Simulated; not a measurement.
# TiO2 (Rutile, P4_2/mnm): mode 4 B1u against carriers, fitted and tested on a withheld row

System: TiO2 (Rutile, P4_2/mnm), 4 O and 2 Ti in the cell. Cell as run: a = 4.549, b = 4.549, c = 2.917 Å, angles 90.0, 90.0, 90.0°, 6 atoms. From the study “TiO2 (Rutile, P4_2/mnm): zone-centre modes against carrier density”.

Method: DFT LDA, scalar-relativistic, plane waves, PAW; PAW set soft_1. Settings shared by all rows: cutoff 420 eV. At 2 and 10 × 10²⁰ cm⁻³ the coarser mesh moves the optical modes by up to 0.33 cm⁻¹, a measure of the error left by the mesh there. The response is adiabatic: the carriers follow the ions at once. Where they cannot, as for a zone-centre mode faster than their scattering, measured shifts differ, and line shapes are not given here. The background stands for dopants without their size, scattering or local bonds, and the cell is that of the neutral crystal, although carriers also change the volume at rest, which would shift the modes as well. In a polar crystal the carriers also screen the field of the longitudinal modes, often the largest effect; only modes without that field are treated here.

Electrons count positive and holes negative; without the LO-TO term; modes are tracked from the neutral crystal by their patterns, and those within 0.3 cm⁻¹ of each other stand once; the 10 lowest of 11 levels; the cell of the neutral crystal is kept and the atoms are relaxed where symmetry leaves them free; all runs use 18×18×25 k points and Fermi-Dirac smearing of 0.03 eV.

The table, with one value held back:

| carriers (10²⁰ cm⁻³) | mode 4 B1u (cm⁻¹) |
| --- | --- |
| 0 | 96.06 |
| 1 | ? |
| 2 | 98.86 |
| 4 | 101.49 |
| 6 | 103.99 |
| 10 | 108.68 |
| 15 | 114.02 |

**Question.** What mode 4 B1u should the row at carriers = 1 10²⁰ cm⁻³ hold? Fit a suitable law to the other rows.

**Law.** No simple law fixes the shift; it is smooth in the density once the band edge is well sampled, so an empirical parabola is fitted to the doped rows. In symbols, ω = c0 + c1 x + c2 x², x in 10²⁰ cm⁻³, with mode 4 B1u in cm⁻¹.

**Fit.** Least squares on 5 rows gives c0 = 96.1636, c1 = 1.3786 and c2 = -0.012565.

| carriers (10²⁰ cm⁻³) | computed | fit | computed − fit |
| --- | --- | --- | --- |
| 2 | 98.86 | 98.871 | -0.011 |
| 4 | 101.49 | 101.477 | 0.013 |
| 6 | 103.99 | 103.983 | 0.007 |
| 10 | 108.68 | 108.693 | -0.013 |
| 15 | 114.02 | 114.015 | 0.005 |

At x = 4 the slope c1 + 2 c2 x is 1.28 cm⁻¹ for each 10²⁰ cm⁻³.

**Prediction.** At carriers = 1 10²⁰ cm⁻³ the law predicts 97.530 cm⁻¹. The computed value is 97.48 cm⁻¹, 0.050 below the prediction (0.1 % of it). The row lies beyond the fitted rows, so this is an extrapolation. The miss is 4.8 times the rms residual of the fit, 0.010.

Measured cost of this study's runs, whether or not they are used above (LDA, TiO2, 6 atoms, cutoff 420 eV), all on 8 threads of Arm Neoverse V2, shared host:

| run | charge | k-mesh | runs | wall time |
| --- | --- | --- | --- | --- |
| cell relaxation | 0 | 6×6×10 to 8×8×12 | 2 | 2.8 to 6.3 s each |
| relaxation of atoms | -0.090557 to 0 | 18×18×25 | 7 | 14 to 32 s each |
| DFPT phonons | -0.090557 to 0 | 14×14×20 to 18×18×25 | 9 | 2.1 to 4.5 min each |

[Hosts, paths, dates, database ids (printed as entryN), source tags and the programs' standing remarks are cut or masked in the printed files.]
